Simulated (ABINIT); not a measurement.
# Completion of the band sum in GW: LiBr (P6_3mc)

Wanted: gap and time of LiBr (P6_3mc) with truncated and completed band sums.

Program: ABINIT 10.8.3. Level of theory: LDA and many-body steps on it, plane waves. Results are calculated unless marked as measured.

## (1) Set-up

It takes space group P6_3mc (No. 186, hexagonal). Conventional cell: a = 4.140 Å, b = 4.140 Å, c = 6.693 Å, α = 90.00°, β = 90.00°, γ = 120.00°. Nearest to Li lie 4 Br at 2.52 to 2.54 Å. Nearest to Br lie 4 Li at 2.52 to 2.54 Å. Farther neighbours and most contacts between anions are not listed.

The cell and positions are those that the Materials Project relaxed with its own functionals (PBE, PBE+U or r2SCAN), kept fixed. This is not the form that LiBr usually takes at ambient conditions.

## (2) Empty states on the mesh, 3×3×2 mesh, 93 bands

This step: ABINIT 10.8.3; DFT, LDA, plane waves, norm-conserving pseudopotentials.

The sums over transitions need many empty states on a uniform mesh; this step solves for them.

Contents of run.abi:

```
acell 3*1.0 Angstrom
rprim 
  4.139870978409 -0.000000000002 0.000000000000
  -2.069935489203 3.585233435693 0.000000000000
  0.000000000000 0.000000000000 6.693291490000
ntypat 2
znucl 3 35
natom 4
typat 1 1 2 2
xred 
  0.666666666667 0.333333333333 0.876875240000
  0.333333333333 0.666666666667 0.376875240000
  0.666666666667 0.333333333333 0.498122760000
  0.333333333333 0.666666666667 0.998122760000
pp_dirpath "pseudos"
pseudos "Li.upf, Br.upf"
ecut 33
ngkpt 3 3 2
nshiftk 1
shiftk 0 0 0
kptopt 1
chksymbreak 0
iscf -2
irdden 1
istwfk *1
nband 93
nbdbuf 8
tolwfr 1e-09
nstep 60
prtvol 0
indata_prefix "in"
outdata_prefix "out"
tmpdata_prefix "tmp"
```

Command:

```sh
OMP_NUM_THREADS=1 mpirun -n 4 abinit run.abi > log
```

Numbers of over 12 decimals in the logs are rounded to 6 here.

The log of the run:

```text
.Version 10.8.3 of ABINIT. v10.8.2 released Aug 2026.

 Symmetries : space group P6_3 m c (#186); Bravais hP (primitive hexag.)
[... echo of the input left out ...]
== DATASET  1 ==================================================================
-   mpi_nproc: 4, omp_nthreads: 1 (-1 if OMP is not activated)

--- !DatasetInfo
iteration_state: {dtset: 1, }
dimensions: {natom: 4, nkpt: 6, mband: 93, nsppol: 1, nspinor: 1, nspden: 1, mpw: 6102, }
cutoff_energies: {ecut:  33.0, pawecutdg:  -1.0, }
[...]
1.45472    1.47908    1.48553    1.48553    1.50293    1.50293    1.52872    1.53234
   1.53234    1.54066    1.56435    1.57118    1.57118    1.60430    1.61123    1.63177
   1.63898    1.63898    1.65290    1.65291    1.67197
 prteigrs : prtvol=0 or 1, do not print more k-points.

== END DATASET(S) ==============================================================
================================================================================

 -outvars: echo values of variables after computation  --------
            nband          93
             nkpt           6
          spgroup         186
 [... the other variables as echoed above ...]

 Calculation completed.
```

Elapsed: 52 s, on 4 MPI ranks of Arm Neoverse N1, shared host; peak memory 0.36 GiB.

This step gave:

```yaml
gap: 4.634 eV
k_of_the_valence_top: 0, 0, 0
k_of_the_conduction_bottom: 0, 0, 0
least_direct_gap: 4.634 eV
k_points_computed: 6
lowest_point_of_the_top_converged_band_above_the_valence_top: 43.80 eV
```

On this mesh the gap is 4.634 eV.

The density comes from a self-consistent run that is not shown.

## (3) Screening, 3×3×2 mesh, 85 bands, screening to 122.5 eV

The RPA dielectric matrix is built and inverted for each q.

This step: RPA screening on LDA, plane waves, norm-conserving pseudopotentials.

Changes to run.abi since step 2:

```diff
@@ -22,10 +22,11 @@
 chksymbreak 0
-iscf -2
-irdden 1
 istwfk *1
-nband 93
-nbdbuf 8
-tolwfr 1e-09
-nstep 60
-prtvol 0
+occopt 1
+irdwfk 1
+optdriver 3
+nband 85
+ecuteps 4.5
+inclvkb 2
+awtr 1
+symchi 1
 indata_prefix "in"
```

The log of the run:

```text
.Version 10.8.3 of ABINIT. v10.8.2 released Aug 2026.

 Symmetries : space group P6_3 m c (#186); Bravais hP (primitive hexag.)
[... echo of the input left out ...]
== DATASET  1 ==================================================================
-   mpi_nproc: 4, omp_nthreads: 1 (-1 if OMP is not activated)

--- !DatasetInfo
iteration_state: {dtset: 1, }
dimensions: {natom: 4, nkpt: 6, mband: 85, nsppol: 1, nspinor: 1, nspden: 1, mpw: 6102, }
cutoff_energies: {ecut:  33.0, pawecutdg:  -1.0, }
electrons: {nelect:   2.00000000E+01, charge:   0.00000000E+00, occopt:   1.00000000E+00, tsmear:   1.00000000E-02, }

 SCREENING: Calculation of the susceptibility and dielectric matrices

 Based on a program developped by R.W. Godby, V. Olevano, G. Onida, and L. Reining.
 Incorporated in ABINIT by V. Olevano, G.-M. Rignanese, and M. Torrent.
.Using double precision arithmetic ; gwpc =  8

[... cell and pseudopotentials left out ...]
--------------------------------------------------------------------------------

 ==== K-mesh for the wavefunctions ====
 Number of points in the irreducible wedge :     6
[... list of points left out ...]
 Together with 12 symmetry operations and time-reversal symmetry
 yields    18 points in the full Brillouin Zone.

 ==== Q-mesh for the screening function ====
 Number of points in the irreducible wedge :     6
[... list of points left out ...]
 Together with 12 symmetry operations and time-reversal symmetry
 yields    18 points in the full Brillouin Zone.

 setmesh: FFT mesh size selected  =    25x   25x   48
          total number of points  =        30000

 vcoul_init : cutoff-mode = AUXILIARY_FUNCTION
 q-points for optical limit:   1
     1)      0.000010    0.000020    0.000030

- screening: taking advantage of time-reversal symmetry
- Maximum band index for partially occupied states nbvw = 10
- Remaining bands to be divided among processors   nbcw = 75
- Number of bands treated by each node ~18

 Number of electrons calculated from density =   20.0000; Expected =   20.0000
 average of density, n =  0.029832
 r_s =    2.0002
 omega_plasma =   16.6610 [eV]

 calculating chi0 at frequencies [eV] :
  1    0.000000E+00    0.000000E+00
  2    0.000000E+00    1.666097E+01

--------------------------------------------------------------------------------
  q-point number  1        q = ( 0.000000, 0.000000, 0.000000) [r.l.u.]
--------------------------------------------------------------------------------
[... chi0 elements left out ...]
 For q-point:  0.000010 0.000020 0.000030
  dielectric constant =   2.8131
  dielectric constant without local fields =   3.3655

  Average fulfillment of the sum rule on Im[epsilon] for q-point    1 :     72.32  [%]
[... wings left out ...]
  q-point number  2        q = ( 0.333333, 0.000000, 0.000000) [r.l.u.]
--------------------------------------------------------------------------------
[... chi0 elements left out ...]
  Average fulfillment of the sum rule on Im[epsilon] for q-point    2 :     78.01  [%]

 [... 4 further q-points ...]
```

The job ended after 21 s (4 MPI ranks; peak memory 0.83 GiB; 83 s of CPU time).

This step gave:

| Item | Value |
| --- | --- |
| ε∞ with local fields, on this mesh, along the program's q direction | 2.813 |
| the same without local fields | 3.365 |
| plasma frequency | 16.66 eV |
| plane waves in the screening matrix | 313 |

Local fields lower ε∞ by 16 %. On a Γ-centred mesh this coarse the value itself is usually too large, while a short band sum pulls it down.

## (4) 85 bands

The self-energy is evaluated for the states that the input lists, and the levels follow from it, in one-shot runs by the linearised quasiparticle equation.

This step: G0W0 on LDA, plane waves, norm-conserving pseudopotentials.

Changes to run.abi since step 3:

```diff
@@ -25,8 +25,15 @@
 irdwfk 1
-optdriver 3
+optdriver 4
 nband 85
+gwcalctyp 0
+ecutsigx 33
+symsigma 1
+nkptgw 1
+kptgw 
+  0.0000000000 0.0000000000 0.0000000000
+bdgw 
+  8 12
 ecuteps 4.5
-inclvkb 2
-awtr 1
-symchi 1
+irdscr 1
+ppmodel 1
 indata_prefix "in"
```

The log of the run:

```text
.Version 10.8.3 of ABINIT. v10.8.2 released Aug 2026.

 Symmetries : space group P6_3 m c (#186); Bravais hP (primitive hexag.)
[... echo of the input left out ...]
== DATASET  1 ==================================================================
-   mpi_nproc: 4, omp_nthreads: 1 (-1 if OMP is not activated)

--- !DatasetInfo
iteration_state: {dtset: 1, }
dimensions: {natom: 4, nkpt: 6, mband: 85, nsppol: 1, nspinor: 1, nspden: 1, mpw: 6102, }
cutoff_energies: {ecut:  33.0, pawecutdg:  -1.0, }
electrons: {nelect:   2.00000000E+01, charge:   0.00000000E+00, occopt:   1.00000000E+00, tsmear:   1.00000000E-02, }

 SIGMA: Calculation of the GW corrections

 Based on a program developped by R.W. Godby, V. Olevano, G. Onida, and L. Reining.
 Incorporated in ABINIT by V. Olevano, G.-M. Rignanese, and M. Torrent.
.Using double precision arithmetic ; gwpc =  8

[... cell and pseudopotentials left out ...]
--------------------------------------------------------------------------------

 ==== K-mesh for the wavefunctions ====
 Number of points in the irreducible wedge :     6
[... list of points left out ...]
 Together with 12 symmetry operations and time-reversal symmetry
 yields    18 points in the full Brillouin Zone.

 ==== Q-mesh for screening function ====
 Number of points in the irreducible wedge :     6
[... list of points left out ...]
 Together with 12 symmetry operations and time-reversal symmetry
 yields    18 points in the full Brillouin Zone.

 vcoul_init : cutoff-mode = AUXILIARY_FUNCTION
 q-points for optical limit:   1
     1)      0.000010    0.000020    0.000030
 setmesh: FFT mesh size selected  =    36x   36x   72
          total number of points  =        93312

 Number of electrons calculated from density =   20.0000; Expected =   20.0000
 average of density, n =  0.029832
 r_s =    2.0002
 omega_plasma =   16.6610 [eV]

 === KS Band Gaps ===
  >>>> For spin  1
   Minimum direct gap =   4.6339 [eV], located at k-point      :   0.0000  0.0000  0.0000
   Fundamental gap    =   4.6339 [eV], Top of valence bands at :   0.0000  0.0000  0.0000
                                       Bottom of conduction at :   0.0000  0.0000  0.0000
 SIGMA fundamental parameters:
 PLASMON POLE MODEL  1
 number of plane-waves for SigmaX                 6039
 number of plane-waves for SigmaC and W            313
 number of plane-waves for wavefunctions          6039
 number of bands                                    85
 number of independent spin polarizations            1
 number of spinorial components                      1
 number of k-points in IBZ                           6
 number of q-points in IBZ                           6
 number of symmetry operations                      12
 number of k-points in BZ                           18
 number of q-points in BZ                           18
 number of frequencies for dSigma/dE                 9
 frequency step for dSigma/dE [eV]                0.25
 number of omega for Sigma on real axis              0
 max omega for Sigma on real axis  [eV]           0.00
 zcut for avoiding poles [eV]                     0.10

 EPSILON^-1 parameters (SCR file):
 dimension of the eps^-1 matrix on file            313
 dimension of the eps^-1 matrix used               313
 number of plane-waves for wavefunctions          6039
 number of bands                                    85
 number of q-points in IBZ                           6
 number of frequencies                               2
 number of real frequencies                          1
 number of imag frequencies                          1

 matrix elements of self-energy operator (all in [eV])

 Perturbative Calculation

--- !SelfEnergy_ee
iteration_state: {dtset: 1, }
kpoint     : [   0.000,    0.000,    0.000, ]
spin       : 1
KS_gap     :    4.634
QP_gap     :    7.072
Delta_QP_KS:    2.438
data: !SigmaeeData |
     Band     E0 <VxcDFT>   SigX SigC(E0)      Z dSigC/dE  Sig(E)    E-E0       E
        8  -1.089 -12.919 -16.584   2.080   0.813  -0.230 -14.208  -1.288  -2.377
        9  -1.089 -12.919 -16.584   2.080   0.813  -0.230 -14.208  -1.288  -2.377
       10  -1.047 -12.934 -16.521   2.043   0.814  -0.229 -14.191  -1.257  -2.304
       11   3.587  -7.533  -3.325  -2.822   0.852  -0.173  -6.352   1.181   4.768
       12   5.619  -8.015  -3.455  -2.941   0.847  -0.180  -6.643   1.372   6.991

== END DATASET(S) ==============================================================
================================================================================

 -outvars: echo values of variables after computation  --------
           etotal      0.0000000000E+00
            nband          85
             nkpt           6
          spgroup         186
 [... the other variables as echoed above ...]

 Calculation completed.
```

It took 8.9 s on 4 MPI ranks; peak memory 0.7 GiB.

Numbers from this step:

```yaml
g0w0_gap_on_the_points_computed: 7.072 eV
starting_gap_on_the_mesh: 4.634 eV
k_of_the_valence_top: 0, 0, 0
k_of_the_conduction_bottom: 0, 0, 0
z_at_the_valence_top: 0.814
z_at_the_conduction_bottom: 0.852
least_direct_g0w0_gap_on_the_computed_points: 7.072 eV
```

The gap on the mesh goes from 4.63 eV to 7.07 eV, a correction of +2.44 eV.

## (5) Screening, 3×3×2 mesh, 18 bands, screening to 122.5 eV

This step: RPA screening on LDA, plane waves, norm-conserving pseudopotentials.

Changes to run.abi since step 4:

```diff
@@ -25,15 +25,8 @@
 irdwfk 1
-optdriver 4
-nband 85
-gwcalctyp 0
-ecutsigx 33
-symsigma 1
-nkptgw 1
-kptgw 
-  0.0000000000 0.0000000000 0.0000000000
-bdgw 
-  8 12
+optdriver 3
+nband 18
 ecuteps 4.5
-irdscr 1
-ppmodel 1
+inclvkb 2
+awtr 1
+symchi 1
 indata_prefix "in"
```

The log of the run:

```text
.Version 10.8.3 of ABINIT. v10.8.2 released Aug 2026.

 Symmetries : space group P6_3 m c (#186); Bravais hP (primitive hexag.)
[... echo of the input left out ...]
== DATASET  1 ==================================================================
-   mpi_nproc: 4, omp_nthreads: 1 (-1 if OMP is not activated)

--- !DatasetInfo
iteration_state: {dtset: 1, }
dimensions: {natom: 4, nkpt: 6, mband: 18, nsppol: 1, nspinor: 1, nspden: 1, mpw: 6102, }
cutoff_energies: {ecut:  33.0, pawecutdg:  -1.0, }
electrons: {nelect:   2.00000000E+01, charge:   0.00000000E+00, occopt:   1.00000000E+00, tsmear:   1.00000000E-02, }

 SCREENING: Calculation of the susceptibility and dielectric matrices

 Based on a program developped by R.W. Godby, V. Olevano, G. Onida, and L. Reining.
 Incorporated in ABINIT by V. Olevano, G.-M. Rignanese, and M. Torrent.
.Using double precision arithmetic ; gwpc =  8

[... cell and pseudopotentials left out ...]
--------------------------------------------------------------------------------

 ==== K-mesh for the wavefunctions ====
 Number of points in the irreducible wedge :     6
[... list of points left out ...]
 Together with 12 symmetry operations and time-reversal symmetry
 yields    18 points in the full Brillouin Zone.

 ==== Q-mesh for the screening function ====
 Number of points in the irreducible wedge :     6
[... list of points left out ...]
 Together with 12 symmetry operations and time-reversal symmetry
 yields    18 points in the full Brillouin Zone.

 setmesh: FFT mesh size selected  =    25x   25x   48
          total number of points  =        30000

 vcoul_init : cutoff-mode = AUXILIARY_FUNCTION
 q-points for optical limit:   1
     1)      0.000010    0.000020    0.000030

- screening: taking advantage of time-reversal symmetry
- Maximum band index for partially occupied states nbvw = 10
- Remaining bands to be divided among processors   nbcw = 8
- Number of bands treated by each node ~2

 Number of electrons calculated from density =   20.0000; Expected =   20.0000
 average of density, n =  0.029832
 r_s =    2.0002
 omega_plasma =   16.6610 [eV]

 calculating chi0 at frequencies [eV] :
  1    0.000000E+00    0.000000E+00
  2    0.000000E+00    1.666097E+01

--------------------------------------------------------------------------------
  q-point number  1        q = ( 0.000000, 0.000000, 0.000000) [r.l.u.]
--------------------------------------------------------------------------------
[... chi0 elements left out ...]
 For q-point:  0.000010 0.000020 0.000030
  dielectric constant =   2.7222
  dielectric constant without local fields =   3.0460

  Average fulfillment of the sum rule on Im[epsilon] for q-point    1 :     19.31  [%]
[... wings left out ...]
  q-point number  2        q = ( 0.333333, 0.000000, 0.000000) [r.l.u.]
--------------------------------------------------------------------------------
[... chi0 elements left out ...]
  Average fulfillment of the sum rule on Im[epsilon] for q-point    2 :     27.93  [%]

 [... 4 further q-points ...]
```

Run time: 5.4 s. Hardware: 4 MPI ranks; peak memory 0.48 GiB; 21 s of CPU time.

This step gave:

| Quantity | Value |
| --- | --- |
| ε∞ with local fields, on this mesh, along the program's q direction | 2.722 |
| the same without local fields | 3.046 |
| plasma frequency | 16.66 eV |
| plane waves in the screening matrix | 313 |

## (6) 18 bands

This step: G0W0 on LDA, plane waves, norm-conserving pseudopotentials.

Changes to run.abi since step 5:

```diff
@@ -25,8 +25,15 @@
 irdwfk 1
-optdriver 3
+optdriver 4
 nband 18
+gwcalctyp 0
+ecutsigx 33
+symsigma 1
+nkptgw 1
+kptgw 
+  0.0000000000 0.0000000000 0.0000000000
+bdgw 
+  8 12
 ecuteps 4.5
-inclvkb 2
-awtr 1
-symchi 1
+irdscr 1
+ppmodel 1
 indata_prefix "in"
```

The log of the run:

```text
.Version 10.8.3 of ABINIT. v10.8.2 released Aug 2026.

 Symmetries : space group P6_3 m c (#186); Bravais hP (primitive hexag.)
[... echo of the input left out ...]
== DATASET  1 ==================================================================
-   mpi_nproc: 4, omp_nthreads: 1 (-1 if OMP is not activated)

--- !DatasetInfo
iteration_state: {dtset: 1, }
dimensions: {natom: 4, nkpt: 6, mband: 18, nsppol: 1, nspinor: 1, nspden: 1, mpw: 6102, }
cutoff_energies: {ecut:  33.0, pawecutdg:  -1.0, }
electrons: {nelect:   2.00000000E+01, charge:   0.00000000E+00, occopt:   1.00000000E+00, tsmear:   1.00000000E-02, }

 SIGMA: Calculation of the GW corrections

 Based on a program developped by R.W. Godby, V. Olevano, G. Onida, and L. Reining.
 Incorporated in ABINIT by V. Olevano, G.-M. Rignanese, and M. Torrent.
.Using double precision arithmetic ; gwpc =  8

[... cell and pseudopotentials left out ...]
--------------------------------------------------------------------------------

 ==== K-mesh for the wavefunctions ====
 Number of points in the irreducible wedge :     6
[... list of points left out ...]
 Together with 12 symmetry operations and time-reversal symmetry
 yields    18 points in the full Brillouin Zone.

 ==== Q-mesh for screening function ====
 Number of points in the irreducible wedge :     6
[... list of points left out ...]
 Together with 12 symmetry operations and time-reversal symmetry
 yields    18 points in the full Brillouin Zone.

 vcoul_init : cutoff-mode = AUXILIARY_FUNCTION
 q-points for optical limit:   1
     1)      0.000010    0.000020    0.000030
 setmesh: FFT mesh size selected  =    36x   36x   72
          total number of points  =        93312

 Number of electrons calculated from density =   20.0000; Expected =   20.0000
[...]
number of q-points in IBZ                           6
 number of symmetry operations                      12
 number of k-points in BZ                           18
 number of q-points in BZ                           18
 number of frequencies for dSigma/dE                 9
 frequency step for dSigma/dE [eV]                0.25
 number of omega for Sigma on real axis              0
 max omega for Sigma on real axis  [eV]           0.00
 zcut for avoiding poles [eV]                     0.10

 EPSILON^-1 parameters (SCR file):
 dimension of the eps^-1 matrix on file            313
 dimension of the eps^-1 matrix used               313
 number of plane-waves for wavefunctions          6039
 number of bands                                    18
 number of q-points in IBZ                           6
 number of frequencies                               2
 number of real frequencies                          1
 number of imag frequencies                          1

 matrix elements of self-energy operator (all in [eV])

 Perturbative Calculation

--- !SelfEnergy_ee
iteration_state: {dtset: 1, }
kpoint     : [   0.000,    0.000,    0.000, ]
spin       : 1
KS_gap     :    4.634
QP_gap     :    7.404
Delta_QP_KS:    2.770
data: !SigmaeeData |
     Band     E0 <VxcDFT>   SigX SigC(E0)      Z dSigC/dE  Sig(E)    E-E0       E
        8  -1.089 -12.919 -16.584   2.709   0.828  -0.208 -13.710  -0.791  -1.880
        9  -1.089 -12.919 -16.584   2.709   0.828  -0.208 -13.710  -0.791  -1.880
       10  -1.047 -12.934 -16.521   2.682   0.828  -0.208 -13.684  -0.750  -1.797
       11   3.587  -7.533  -3.325  -1.875   0.866  -0.155  -5.513   2.020   5.607
       12   5.619  -8.015  -3.455  -1.754   0.869  -0.151  -5.576   2.439   8.058

== END DATASET(S) ==============================================================
================================================================================

 -outvars: echo values of variables after computation  --------
           etotal      0.0000000000E+00
            nband          18
             nkpt           6
          spgroup         186
 [... the other variables as echoed above ...]

 Calculation completed.
```

Elapsed: 4.7 s, on 4 MPI ranks; peak memory 0.6 GiB.

Numbers from this step:

```
G0W0 gap on the points computed              : 7.404 eV
starting gap on the mesh                     : 4.634 eV
k of the valence top                         : 0, 0, 0
k of the conduction bottom                   : 0, 0, 0
Z at the valence top                         : 0.828
Z at the conduction bottom                   : 0.866
least direct G0W0 gap on the computed points : 7.404 eV
```

Against G0W0 in ABINIT (3×3×2 mesh, 85 bands, screening to 122.5 eV, Godby-Needs plasmon pole), the gap moves by +0.332 eV.

(Part 1 of 2 ends here.)

[Paths, hosts, dates, memory and timing lines, banners, echoed tables and standing remarks are left out of the program output.]

[Logs are printed without paths, hosts, clocks, repeated set-up lines and the standing remarks that a program may print on its own settings, such as how far it seeks lower states.]

[Runs of the session that timed out or met a known fault of the program may be left out.]

[Hosts, paths, dates, database ids (printed as entryN), source tags and the programs' standing remarks are cut or masked in the printed files.]

[G0W0 gaps are taken among the corrected bands and points alone; a level outside them can change the order at an edge.]

[Where the unnamed code stands beside ABINIT at settings called matched, ABINIT's density can come from a denser mesh and the files from another edition; pairs whose starting gaps differed by over 0.03 eV were left out, so agreement reads better than it is.]
